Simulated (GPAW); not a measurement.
# Optical response of VO2

Aim: the dielectric function of VO2, and the optical constants that follow from it. The cell comes from an older database entry, whose edges can differ from later determinations, mostly by under a per cent.

Main program and level: GPAW 26.7.0; DFT, PBE, plane-wave PAW (GPAW data sets), scalar-relativistic, RPA, optical limit.

### Step 1. The starting structure

It takes space group P2/m (No. 10, monoclinic). Conventional cell: a = 4.506 Å, b = 2.899 Å, c = 4.617 Å, α = 90.00°, β = 91.79°, γ = 90.00°. Nearest to V lie 6 O at 1.82 to 1.99 Å. V has 6 O at 1.81 to 2.06 Å nearest. Nearest to O lie 3 V at 1.81 to 1.99 Å. O has 3 V at 1.82 to 2.06 Å nearest. Farther neighbours and most contacts between anions are not listed.

### Step 2. Ground state

First the ground state: is it a metal or has it a gap?

This step: DFT, PBE, plane-wave PAW (GPAW data sets), scalar-relativistic, ground state (GPAW 26.7.0).

The input, gs.py:

```python
from ase import Atoms
from ase.dft.bandgap import bandgap
from gpaw import GPAW, PW, FermiDirac

atoms = Atoms(['V', 'V', 'O', 'O', 'O', 'O'],
              cell=[[4.506000000000, 0.000000000000, 0.000000000000],
                    [0.000000000000, 2.899000000000, 0.000000000000],
                    [-0.144218051600, 0.000000000000, 4.614747030300]],
              scaled_positions=[[0.500000000000, 0.500000000000, 0.500000000000],
                                [0.000000000000, 0.000000000000, 0.000000000000],
                                [0.274000000000, 0.000000000000, 0.296000000000],
                                [0.726000000000, 0.000000000000, 0.704000000000],
                                [0.239000000000, 0.500000000000, 0.794000000000],
                                [0.761000000000, 0.500000000000, 0.206000000000]],
              pbc=[True, True, True])
atoms.set_initial_magnetic_moments([2.0, 2.0, 0.0, 0.0, 0.0, 0.0])
atoms.calc = GPAW(mode=PW(400), xc='PBE', kpts={'size': (5, 8, 5), 'gamma': True},
                  occupations=FermiDirac(0.05), maxiter=150, txt='gs.txt')
print('energy (eV)', atoms.get_potential_energy())
print('Fermi level (eV)', atoms.calc.get_fermi_level())
print('valence electrons', atoms.calc.get_number_of_electrons())
print('gap (eV)', bandgap(atoms.calc, output=None)[0])
print('direct gap (eV)', bandgap(atoms.calc, direct=True, output=None)[0])
print('moments', atoms.get_magnetic_moments().round(3).tolist())
atoms.calc.write('gs.gpw')
```

Run with:

```bash
$ OMP_NUM_THREADS=1 python gs.py
```

Numbers of over 12 decimals in the logs are rounded to 6 here.

The program printed:

```text
__  _  _
 | _ |_)|_||  |
 |__||  | ||/\| - 26.7.0

Versions:
  Python: 3.12.14
  ASE:    3.29.0
  Numpy:  2.5.5
  Scipy:  1.18.1
  Libxc:  7.0.0

Input parameters:
  mode=PW(ecut=400.0),
  kpts=MonkhorstPack(size=(5, 8, 5), gamma=True),
  maxiter=150,
  occupations=Occupations(name='fermi-dirac', width=0.05, fixmagmom=False),
  xc=XC(name='PBE')

Diagonalizing LCAO Hamiltonian
Converting LCAO to pw mode

          O

             V O

          O     O

       V

Atoms  # Å, Bohr magnetons
|   | symbol |        x |        y |        z |    initial magnetic moments |
| 0 |      V | 2.180891 | 1.449500 | 2.307374 | ( 0.0000,  0.0000,  2.0000) |
| 1 |      V | 0.000000 | 0.000000 | 0.000000 | ( 0.0000,  0.0000,  2.0000) |
| 2 |      O | 1.191955 | 0.000000 | 1.365965 | ( 0.0000,  0.0000,  0.0000) |
| 3 |      O | 3.169826 | 0.000000 | 3.248782 | ( 0.0000,  0.0000,  0.0000) |
| 4 |      O | 0.962425 | 1.449500 | 3.664109 | ( 0.0000,  0.0000,  0.0000) |
| 5 |      O | 3.399357 | 1.449500 | 0.950638 | ( 0.0000,  0.0000,  0.0000) |

Unit cell  # Å
| periodic |         x |        y |        z |  lengths |    angles |
|      yes |  4.506000 | 0.000000 | 0.000000 | 4.506000 | 90.000000 |
|      yes |  0.000000 | 2.899000 | 0.000000 | 2.899000 | 91.790000 |
|      yes | -0.144218 | 0.000000 | 4.614747 | 4.617000 | 90.000000 |

Number of symmetries: 4
Symmetry operations  # r_c * U_cc + t_c -> r_c
|   | kind |            matrix            |
| 0 |  E   |  1, 0, 0,  0, 1, 0,  0, 0, 1 |
| 1 |  σ   |  1, 0, 0,  0,-1, 0,  0, 0, 1 |
| 2 |  C2  | -1, 0, 0,  0, 1, 0,  0, 0,-1 |
| 3 |  i   | -1, 0, 0,  0,-1, 0,  0, 0,-1 |

BZ-sampling:
  Number of BZ points: 200
  Number of IBZ points: 65

  Monkhorst-Pack size: [5, 8, 5]
  Monkhorst-Pack shift: [0.0, 0.0625, 0.0]

K-points  # in reciprocal-cell coordinates
|     |                                coordinates |     weight |
|   0 | (  0.00000000,   0.00000000,   0.00000000) | 0.00500000 |
|   1 | (  0.00000000,   0.00000000,   0.20000000) | 0.01000000 |
|   2 | (  0.00000000,   0.00000000,   0.40000000) | 0.01000000 |
|   3 | (  0.00000000,   0.12500000,   0.00000000) | 0.01000000 |
|   4 | (  0.00000000,   0.12500000,   0.20000000) | 0.02000000 |
|   5 | (  0.00000000,   0.12500000,   0.40000000) | 0.02000000 |
|   6 | (  0.00000000,   0.25000000,   0.00000000) | 0.01000000 |
|   7 | (  0.00000000,   0.25000000,   0.20000000) | 0.02000000 |
|   8 | (  0.00000000,   0.25000000,   0.40000000) | 0.02000000 |
|   9 | (  0.00000000,   0.37500000,   0.00000000) | 0.01000000 |
| ... |                                            |            |
|  64 | (  0.40000000,   0.50000000,   0.40000000) | 0.01000000 |

Plane wave coefficients: 1109
Cutoff: 400.0 eV

Spin-components: 2 (collinear spins)
Bands:           37
Projectors:      32
Spin-degeneracy: 1
Datatype:        complex128

Parallelization:
  kpt:    1
  domain: 1
  band:   1

Density:
  Valence electrons: 50.0
  Components: 2
  Grid points: [21 14 24]
  Charge: 0.0  # |e|

Potential:
  Grid points: [21 14 24]

species:
  V:
    name:    Vanadium
    id:
    Z:       23.0
    valence: 13
    core:    10
    charge:  0.0  # [|e|]
    compensation charges:
      type: gauss
      rc: 0.37  # [Å]
      lmax: 2
    cutoffs:
      filter: 2.14  # [Å]
      core: 0.96  # [Å]
    projectors
    | kind |    occ | energy [eV] | rcut [Å] |
    |   3s |  2.000 |     -70.222 |    1.254 |
    |   4s |  2.000 |      -4.702 |    1.254 |
    |   3p |  6.000 |     -44.043 |    1.281 |
    |   4p |  0.000 |      -1.444 |    1.281 |
    |   3d |  3.000 |      -5.164 |    1.169 |
    |    d |        |      22.047 |    1.169 |

    Using partial waves for V as LCAO basis

  O:
    name:    Oxygen
    id:
    Z:       8.0
    valence: 6
    core:    2
    charge:  0.0  # [|e|]
    compensation charges:
      type: gauss
      rc: 0.21  # [Å]
      lmax: 2
    cutoffs:
      filter: 1.17  # [Å]
      core: 0.83  # [Å]
    projectors
    | kind |    occ | energy [eV] | rcut [Å] |
    |   2s |  2.000 |     -23.961 |    0.688 |
    |   2p |  4.000 |      -9.029 |    0.598 |
    |    s |        |       3.251 |    0.688 |
    |    p |        |      18.182 |    0.598 |
    |    d |        |       0.000 |    0.619 |

    Using partial waves for O as LCAO basis

Reference energy: -59804.400329  # eV

eigensolver:
  PPCG
  Converge bands: occupied
  niter=2

density mixing:
  MSR1-Mixer
  Pratt-step length: 0.05
  Maximum mixing coefficient: 0.75
  Old densities: 10
  SVD Regularization: 0.005
  Good broyden scale: 1.0
  Trust region scale: 1.0
  Backstep threshold: 4.0
  History deletion threshold: 6.0
  Fourier metric: weight=20.0, sigma=0.015

occupation numbers:
  Fermi-Dirac:
    width: 0.0500  # eV

poisson solver:
  ecut: 3200.0  # eV

xc functional:
  name: PBE with 2 nearest neighbor stencil

convergence criteria:
- Maximum [total energy] change in last 3 cyles: 0.0005 eV / valence electron
- Maximum integral of absolute [dens]ity change: 0.0001 electrons / valence electron
- Maximum integral of absolute [eigenst]ate change: 4e-08 eV^2 / valence electron
maximum number of iterations: 150

SCF iterations
|iter     |      energy | eigst |  dens |  magmom |
|iter:   1||  -49.550348 | +0.19 |       |  +4.0026|
|iter:   2||  -47.239335 | -1.40 | -0.76 |  +3.9023|
|iter:   3||  -44.198036 | -0.50 | -0.82 |  +3.0913|
|iter:   4||  -45.096656 | -1.39 | -1.16 |  +2.8100|
|iter:   5||  -43.820754 | -1.63 | -1.02 |  +2.8086|
|iter:   6||  -43.815760 | -1.93 | -1.34 |  +2.2441|
|iter:   7||  -43.799136c| -2.67 | -1.77 |  +2.0242|
|iter:   8||  -43.799600c| -3.31 | -2.28 |  +1.9956|
|iter:   9||  -43.799532c| -4.21 | -2.45 |  +1.9860|
|iter:  10||  -43.799908c| -4.68 | -2.76 |  +1.9872|
|iter:  11||  -43.799952c| -5.47 | -3.24 |  +1.9898|
|iter:  12||  -43.799957c| -6.34 | -3.71 |  +1.9908|
|iter:  13||  -43.799955c| -7.12 | -4.22c|  +1.9908|
|iter:  14||  -43.799954c| -7.56c| -4.72c|  +1.9907|

Converged in 14 steps
SCF loop duration: 144.242 s (10.303 s/step)
Energy contributions relative to reference atoms: (reference = -59804.400329)

Energy contributions:
  Kinetic:          -5.287586
  Coulomb:           1.321062
  Zero:             -0.262572
  External:          0.000000
  Xc:              -39.559416
  Entropy:          -0.022886
  Spinorbit:         0.000000
  ----------------------------
  Free energy:     -43.811397
  Extrapolated:    -43.799954

dipole moment: (-10.726192, -23.548440, -11.348266)  # |e|*Ang

Total magnetic moment: (0.000000, 0.000000, 1.990653)

Local magnetic moments
|        x |        y |         z |
| 0.000000 | 0.000000 |  0.966715 |  # V    0
| 0.000000 | 0.000000 |  1.076246 |  # V    1
| 0.000000 | 0.000000 | -0.036787 |  # O    2
| 0.000000 | 0.000000 | -0.036787 |  # O    3
| 0.000000 | 0.000000 | -0.041761 |  # O    4
| 0.000000 | 0.000000 | -0.041761 |  # O    5

Fermi level: 6.653
Eigenvalues  # (at kpt = [0.000, 0.000, 0.000])
| band index |      eig [eV] | occ [0-1] |      eig [eV] | occ [0-1] |
|          0 |       -59.381 |     1.000 |       -58.338 |     1.000 |
|        ... |               |           |               |           |
|         19 |         3.259 |     1.000 |         3.201 |     1.000 |
|         20 |         4.869 |     1.000 |         4.773 |     1.000 |
|         21 |         4.890 |     1.000 |         4.782 |     1.000 |
|         22 |         5.016 |     1.000 |         4.909 |     1.000 |
|         23 |         5.233 |     1.000 |         5.301 |     1.000 |
|         24 |         5.371 |     1.000 |         6.652 |     0.507 |
|         25 |         5.621 |     1.000 |         7.002 |     0.001 |
|         26 |         6.372 |     0.996 |         7.312 |     0.000 |
|         27 |         6.394 |     0.994 |         7.440 |     0.000 |
|         28 |         6.436 |     0.987 |         7.578 |     0.000 |
|         29 |         8.555 |     0.000 |         9.378 |     0.000 |
|         30 |         8.875 |     0.000 |         9.647 |     0.000 |
|         31 |         9.849 |     0.000 |        10.385 |     0.000 |
|         32 |        10.321 |     0.000 |        10.839 |     0.000 |
|         33 |        11.934 |     0.000 |        12.316 |     0.000 |
|         34 |        13.809 |     0.000 |        14.109 |     0.000 |
|        ... |               |           |               |           |
|         36 |        16.929 |     0.000 |        17.221 |     0.000 |

No gap
No difference between direct/indirect transitions

--- standard output ---
energy (eV) -43.799954
Fermi level (eV) 6.652965
valence electrons 50.0
gap (eV) 0.0
direct gap (eV) 0.0
moments [0.967, 1.076, -0.037, -0.037, -0.042, -0.042]
```

Wall time 2.5 min (1 thread of Arm Neoverse V1, shared host); peak memory 0.25 GiB.

Read-outs, printed or worked out from the files:

```
energy       : -43.80 eV
Fermi energy : 6.653 eV
electrons    : 50
site moments : 0.967, 1.076, -0.037, -0.037, -0.042, -0.042 μB
```

There are states at the Fermi level within the smearing, so the occupations stay smeared and the carriers get a Drude term.

### Step 3. Bands for the response

At the fixed density, many empty bands are solved on the mesh of the response, since the spectrum sums over them.

This step: DFT, PBE, plane-wave PAW (GPAW data sets), scalar-relativistic, bands at fixed density (GPAW 26.7.0).

The input, nscf.py:

```python
from ase.dft.bandgap import bandgap
from gpaw import GPAW, FermiDirac

calc = GPAW('gs.gpw').fixed_density(kpts={'size': (8, 12, 8), 'gamma': True}, nbands=53, convergence={'bands': 47},
                                    occupations=FermiDirac(0.05), txt='nscf.txt')
print('gap (eV)', bandgap(calc, output=None)[0])
print('direct gap (eV)', bandgap(calc, direct=True, output=None)[0])
print('top band over the Fermi level (eV)', min(calc.get_eigenvalues(kpt=k)[46] for k in range(len(calc.get_ibz_k_points()))) - calc.get_fermi_level())
calc.write('full.gpw', mode='all')
```

Run with:

```bash
$ OMP_NUM_THREADS=1 python nscf.py
```

The program printed:

```text
Diagonalizing LCAO Hamiltonian
Converting LCAO to pw mode
convergence criteria:
- Maximum integral of absolute [eigenst]ate change: 4e-08 eV^2 / valence electron
maximum number of iterations: 150

SCF iterations
|iter     |      energy | eigst |  dens |  magmom |
|iter:   1||             | +2.20 |       |  +1.9907|
|iter:   2||             | +1.20 |       |  +1.9907|
|iter:   3||             | +0.18 |       |  +1.9907|
|iter:   4||             | -1.06 |       |  +1.9907|
|iter:   5||             | -2.06 |       |  +1.9907|
|iter:   6||             | -3.22 |       |  +1.9907|
|iter:   7||             | -4.15 |       |  +1.9907|
|iter:   8||             | -5.24 |       |  +1.9907|
|iter:   9||             | -6.14 |       |  +1.9907|
|iter:  10||             | -7.09 |       |  +1.9907|
|iter:  11||             | -7.79c|       |  +1.9907|
SCF steps: 11
  __  _  _
 | _ |_)|_||  |
 |__||  | ||/\| - 26.7.0

Versions:
  Python: 3.12.14
  ASE:    3.29.0
  Numpy:  2.5.5
  Scipy:  1.18.1
  Libxc:  7.0.0

Input parameters:
  mode=PW(ecut=400.0),
  convergence={'bands': 47},
  gpts=array([21, 14, 24]),
  kpts=MonkhorstPack(size=(8, 12, 8), gamma=True),
  maxiter=150,
  nbands=53,
  occupations=Occupations(name='fermi-dirac', width=0.05, fixmagmom=False),
  parallel={},
  xc=XC(name='PBE')

--- standard output ---
gap (eV) 0.0
direct gap (eV) 0.0
top band over the Fermi level (eV) 19.178658
```

Run time: 9.3 min. Hardware: 1 thread; peak memory 0.71 GiB.

### Step 4. Dielectric function, RPA

Transitions between filled and empty bands, summed over the zone, give the optical response, so mesh, band count and broadening shape it.

The induced potential is part of this response.

This step: DFT, PBE, plane-wave PAW (GPAW data sets), scalar-relativistic, RPA, optical limit (GPAW 26.7.0).

The input, df.py:

```python
from gpaw.response.df import DielectricFunction

df = DielectricFunction('full.gpw', frequencies={'type': 'nonlinear', 'domega0': 0.03, 'omega2': 8},
                        ecut=50,
                        eta=0.1,
                        nbands=47,
                        rate=0.05,
                        txt='df.txt')
for direction in ['x', 'y', 'z']:
    df.get_dielectric_function(xc='RPA', direction=direction, filename=f'df_{direction}.csv')
```

Run with:

```bash
$ OMP_NUM_THREADS=1 python df.py
```

The program printed:

```text
Using integrator: PointIntegrator
NonLinearFrequencyDescriptor(from 0.000 to 89.957 eV, 531 points)
Nonperiodic BCs:  [False False False]
Using integrator: PointIntegrator
NonLinearFrequencyDescriptor(from 0.000 to 89.957 eV, 531 points)
Nonperiodic BCs:  [False False False]
Using integrator: PointIntegrator

Calculating chi0 body with:
    Ground state adapter containing:
    Number of spins: 2
    Number of kpoints: 768
    Number of irreducible kpoints: 238
    Number of completely occupied states: 24
    Number of partially occupied states: 29

    Linear response parametrization:
    q_c: [0.0, 0.0, 0.0]
    Number of frequency points: 531
    Planewave cutoff: 50.0
    Number of bands: 47
    Number of planewaves: 47
    Broadening (eta): 0.1

Integrating chi0 body.

Symmetries of q_c:
    Direct symmetries (Uq -> q): 4
    Indirect symmetries (TUq -> q): 0
In total 4 allowed symmetries.

238 groups of equivalent kpoints. 69.010417% reduction.

Integral kind: spectral function

Calculating chi0 optical extensions with:
    Ground state adapter containing:
    Number of spins: 2
    Number of kpoints: 768
    Number of irreducible kpoints: 238
    Number of completely occupied states: 24
    Number of partially occupied states: 29

    Linear response parametrization:
    Number of frequency points: 531
    Planewave cutoff: 50.0
    Number of bands: 47
    Number of planewaves: 47
    Broadening (eta): 0.1
Integrating chi0 head and wings.

Symmetries of q_c:
    Direct symmetries (Uq -> q): 4
    Indirect symmetries (TUq -> q): 0
In total 4 allowed symmetries.

238 groups of equivalent kpoints. 69.010417% reduction.

Integral kind: spectral function wings

Calculating drude chi0 with:
    Number of frequency points:531
    Plasma frequency decay rate: 0.05 eV

    Ground state adapter containing:
    Number of spins: 2
    Number of kpoints: 768
    Number of irreducible kpoints: 238
    Number of completely occupied states: 24
    Number of partially occupied states: 29

Symmetries of q_c:
    Direct symmetries (Uq -> q): 4
    Indirect symmetries (TUq -> q): 0
In total 4 allowed symmetries.

238 groups of equivalent kpoints. 69.010417% reduction.

Integral kind: intraband
Plasma frequency:
[[2.69-0.j 0.  +0.j 0.5 -0.j]
 [0.  +0.j 1.92-0.j 0.  +0.j]
 [0.5 -0.j 0.  +0.j 2.56-0.j]]
```

Wall time 2.2 min (1 thread); peak memory 0.34 GiB.

(Continued in part 2 of 2.)

[Machine, clock and banner lines and Python warnings are left out of the logs.]

[Logs are printed without paths, hosts, clocks, repeated set-up lines and the standing remarks that a program may print on its own settings, such as how far it seeks lower states.]

[Hosts, paths, dates, database ids (printed as entryN), source tags and the programs' standing remarks are cut or masked in the printed files.]
